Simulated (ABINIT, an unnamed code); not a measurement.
# Cs (Im-3m): electron-phonon coupling, part 2 of 2

How strong is the electron-phonon coupling in Cs (Im-3m)?

ABINIT 10.8.3; DFT PBE, scalar-relativistic, plane waves, PseudoDojo norm-conserving pseudopotentials.

So far, electron-phonon coupling constant: step 10 (electron-phonon sums) 0.148. Also logarithmic mean frequency weighted by the coupling (K): step 10 28.5. The relaxed cell has a = 6.163 Å (conventional setting).

## 11. Electron-phonon sums (continued)

Couplings of single modes at the solved wavevectors; frequencies and widths converted from Hartree. Mode couplings:

| q (fractions) | mode | frequency (cm⁻¹) | lambda | linewidth (GHz) |
| --- | --- | --- | --- | --- |
| 0.25 0 0 | 1 | 5.3 | 0.3562 | 0.16 |
| 0.25 0 0 | 2 | 15.3 | 0.0705 | 0.27 |
| 0.25 0 0 | 3 | 24.1 | 0.1025 | 0.96 |
| 0.5 0 0 | 1 | 7.2 | 0.3637 | 0.3 |
| 0.5 0 0 | 2 | 21.7 | 0.0499 | 0.38 |
| 0.5 0 0 | 3 | 35 | 0.0447 | 0.88 |
| 0.25 0.25 0 | 1 | 13.4 | 0.1076 | 0.31 |
| 0.25 0.25 0 | 2 | 24.2 | 0.0218 | 0.21 |
| 0.25 0.25 0 | 3 | 31.9 | 0.0412 | 0.67 |
| 0.25 0.25 0.25 | 1 | 26 | 0.0395 | 0.43 |
| 0.25 0.25 0.25 | 2 | 26 | 0.0395 | 0.43 |
| 0.25 0.25 0.25 | 3 | 26 | 0.0395 | 0.43 |
| -0.25 0.25 0.25 | 1 | 22.3 | 0.0326 | 0.26 |
| -0.25 0.25 0.25 | 2 | 22.3 | 0.0326 | 0.26 |
| -0.25 0.25 0.25 | 3 | 24.2 | 0.0768 | 0.72 |
| 0.5 0.5 0.25 | 1 | 22.6 | 0.0209 | 0.17 |
| 0.5 0.5 0.25 | 2 | 27.6 | 0.0159 | 0.2 |
| 0.5 0.5 0.25 | 3 | 33.6 | 0.0274 | 0.5 |
| 0.5 0.5 0.5 | 1 | 32.6 | 0.0087 | 0.15 |
| 0.5 0.5 0.5 | 2 | 32.6 | 0.0087 | 0.15 |
| 0.5 0.5 0.5 | 3 | 32.6 | 0.0087 | 0.15 |

ω_log is not in the output file: it is worked out here from the mode couplings with the weights of the stars. The run also writes an interpolated α²F; it is smeared by 3 meV, which distorts soft spectra, and is not used here.

λ sums to 0.24 on the q mesh, where the acoustic modes at Γ count as zero, against 0.15 by tetrahedra; the strongest single coupling, 0.36, is that of mode 1 at q = (0.5 0 0).

## 12. Electron-phonon sums

The same sum with Gaussians of 0.27 eV shows how far λ hangs on the way of summing.

The input, eph.abi:

```
# electron-phonon driver
optdriver 7
eph_task 1
getwfk_filepath "nscfo_WFK"
getddb_filepath "all_DDB"
getdvdb_filepath "all_DVDB"
ddb_ngqpt 4 4 4
eph_intmeth 1
eph_fsmear 0.01
eph_fsewin 0.15
symdynmat 0
dipdip 0
dipquad 0
quadquad 0
ph_ngqpt 12 12 12
ph_nqshift 1
ph_qshift 0.0 0.0 0.0
ph_intmeth 1
ph_smear 3.0 meV
ph_ndivsm 8
ph_nqpath 6
ph_qpath 
    0.0 0.0 0.0
    0.5 -0.5 0.5
    0.0 0.0 0.5
    0.0 0.0 0.0
    0.25 0.25 0.25
    0.5 -0.5 0.5
prtphdos 0

# basis, mesh and filling
ecut 19.0
ngkpt 16 16 16
nshiftk 1
shiftk 0.0 0.0 0.0
istwfk *1
occopt 7
tsmear 0.01
nband 10
nstep 100
diemac 1000000.0
prtebands 0
prtgsr 0

# cell and atoms
acell 3*1.0 Angstrom
rprim 
    -3.081617079 3.081617079 3.081617079
    3.081617079 -3.081617079 3.081617079
    3.081617079 3.081617079 -3.081617079
ntypat 1
znucl 55
natom 1
typat 1
xred 
    0.0 0.0 0.0
pp_dirpath "./pseudo"
pseudos "Cs.upf"
```

Started as:

```
$ OMP_NUM_THREADS=1 mpirun -n 4 abinit eph.abi > eph.log
```

Numbers from this step:

| Property | Result |
| --- | --- |
| electron-phonon coupling constant | 0.1899 |
| logarithmic mean frequency weighted by the coupling | 18.1 K |

Couplings of single modes at the solved wavevectors; frequencies and widths converted from Hartree. Mode couplings:

| q (fractions) | mode | frequency (cm⁻¹) | lambda | linewidth (GHz) |
| --- | --- | --- | --- | --- |
| 0.25 0 0 | 1 | 5.3 | 0.2793 | 0.13 |
| 0.25 0 0 | 2 | 15.3 | 0.0473 | 0.18 |
| 0.25 0 0 | 3 | 24.1 | 0.0812 | 0.76 |
| 0.5 0 0 | 1 | 7.2 | 0.2768 | 0.23 |
| 0.5 0 0 | 2 | 21.7 | 0.0323 | 0.25 |
| 0.5 0 0 | 3 | 35 | 0.0432 | 0.85 |
| 0.25 0.25 0 | 1 | 13.4 | 0.075 | 0.22 |
| 0.25 0.25 0 | 2 | 24.2 | 0.0247 | 0.23 |
| 0.25 0.25 0 | 3 | 31.9 | 0.0403 | 0.66 |
| 0.25 0.25 0.25 | 1 | 26 | 0.036 | 0.39 |
| 0.25 0.25 0.25 | 2 | 26 | 0.036 | 0.39 |
| 0.25 0.25 0.25 | 3 | 26 | 0.036 | 0.39 |
| -0.25 0.25 0.25 | 1 | 22.3 | 0.0274 | 0.22 |
| -0.25 0.25 0.25 | 2 | 22.3 | 0.0274 | 0.22 |
| -0.25 0.25 0.25 | 3 | 24.2 | 0.0661 | 0.62 |
| 0.5 0.5 0.25 | 1 | 22.6 | 0.0258 | 0.21 |
| 0.5 0.5 0.25 | 2 | 27.6 | 0.0172 | 0.21 |
| 0.5 0.5 0.25 | 3 | 33.6 | 0.025 | 0.45 |
| 0.5 0.5 0.5 | 1 | 32.6 | 0.0114 | 0.19 |
| 0.5 0.5 0.5 | 2 | 32.6 | 0.0114 | 0.19 |
| 0.5 0.5 0.5 | 3 | 32.6 | 0.0114 | 0.19 |

ω_log is not in the output file: it is worked out here from the mode couplings with the weights of the stars. The run also writes an interpolated α²F; it is smeared by 3 meV, which distorts soft spectra, and is not used here.

λ sums to 0.19 on the q mesh, where the acoustic modes at Γ count as zero, against 0.15 by tetrahedra; the strongest single coupling, 0.28, is that of mode 1 at q = (0.25 0 0).

## 13. The ways of summing compared

On a dense enough mesh, tetrahedra and narrow Gaussians give the same coupling.

λ by way of summing:

| Fermi-surface sums | lambda (q mesh) | ω_log (K) |
| --- | --- | --- |
| tetrahedra | 0.1479 | 28.5 |
| Gaussian 0.005 Ha | 0.2356 | 17.2 |
| Gaussian 0.01 Ha | 0.1899 | 18.1 |

On the q mesh λ spans 0.15 to 0.24, so the value hangs on the way of summing and is not settled.

## 14. Cross-check with the unnamed code

A second program on the same cell, potentials, cutoff and meshes tests the implementation of the phonon response, not its convergence.

This step: DFT PBE, scalar-relativistic, plane waves, PseudoDojo norm-conserving pseudopotentials (unnamed code).

The input, input.yaml:

```yaml
crystal:
  lattice:
    - [-3.0816170792, 3.0816170792, 3.0816170792]
    - [3.0816170792, -3.0816170792, 3.0816170792]
    - [3.0816170792, 3.0816170792, -3.0816170792]
  atoms:
    - { symbol: Cs, position: [0.0, 0.0, 0.0] }
kpoints:
  mp_grid: { grid: [8, 8, 8] }
hamiltonian:
  xc: pbe
  pseudopotentials: { kind: nc, accuracy: standard }
scf:
  occupations: { method: gaussian, width: 0.27211 }
output:
  eigenvalues: true
basis:
  ecutwfc: 517.016
phonons:
  method: dfpt
  qmesh: [4, 4, 4]
  temperatures: { t_max: 1000, t_step: 50 }
  qpath:
    path:
      - [[0.0, 0.0, 0.0], [0.5, -0.5, 0.5], [0.0, 0.0, 0.5], [0.0, 0.0, 0.0], [0.25, 0.25, 0.25], [0.5, -0.5, 0.5]]
      - [[0.25, 0.25, 0.25], [0.0, 0.0, 0.5]]
    npoints: 10
  electrical_resistivity: { temperatures: [77, 300], mesh: [16, 16, 16] }
```

Started as:

```
$ dft run input.yaml --threads 4 --pin off --max-ram 8192MiB --backend cpu --events-out ev --progress --plain --runs-dir out
```

It took 1.9 min on 4 threads; peak memory 3.9 GiB.

The run ended with an error: “memory limit exceeded: the `electron-phonon scattering` phase needs 19.81 GiB against the run's memory maximum of 8.00 GiB; largest carriers: states on the mesh 12.43 GiB, interpolated states of the phonon self-energy 6.53 GiB, un”.

## 15. Summary of results

```json
{"space group after relaxation": "Im-3m", "volume per atom": "117.1 Å³", "q mesh": "4×4×4", "lowest mode on the q mesh (acoustic ones at the zone centre apart)": "5.03 cm⁻¹", "zero-point energy per atom": "4.14 meV", "heat capacity at 300 K": "24.9 J/(mol atoms K)", "vibrational entropy at 300 K": "82.7 J/(mol atoms K)", "electron-phonon coupling constant": "0.148", "logarithmic mean frequency weighted by the coupling": "28.5 K", "density of states at the Fermi level": "1.38 states/eV/cell", "imaginary modes on the q mesh": "none"}
```

These meshes don't fix the electron-phonon coupling of Cs (Im-3m): λ on the q mesh runs from 0.15 to 0.24 with the way of summing, weak coupling throughout. Cs (Im-3m) is dynamically stable on the 4×4×4 mesh; its spectrum reaches 35 cm⁻¹. These are harmonic frequencies at zero temperature: anharmonic shifts and linewidths and thermal expansion are left out. Spin-orbit coupling is left out, which can matter for the heavy elements here. In a metal the frequencies hang on the k mesh and the smearing, most of all near Kohn anomalies. The unnamed code warns that the cutoff lies 24 % under the one recommended for these files.

[Host names and launcher messages were left out of these logs when they were recorded.]

[Logs are printed without paths, hosts, clocks, repeated set-up lines and the standing remarks that a program may print on its own settings, such as how far it seeks lower states.]

[Hosts, paths, dates, database ids (printed as entryN), source tags and the programs' standing remarks are cut or masked in the printed files.]
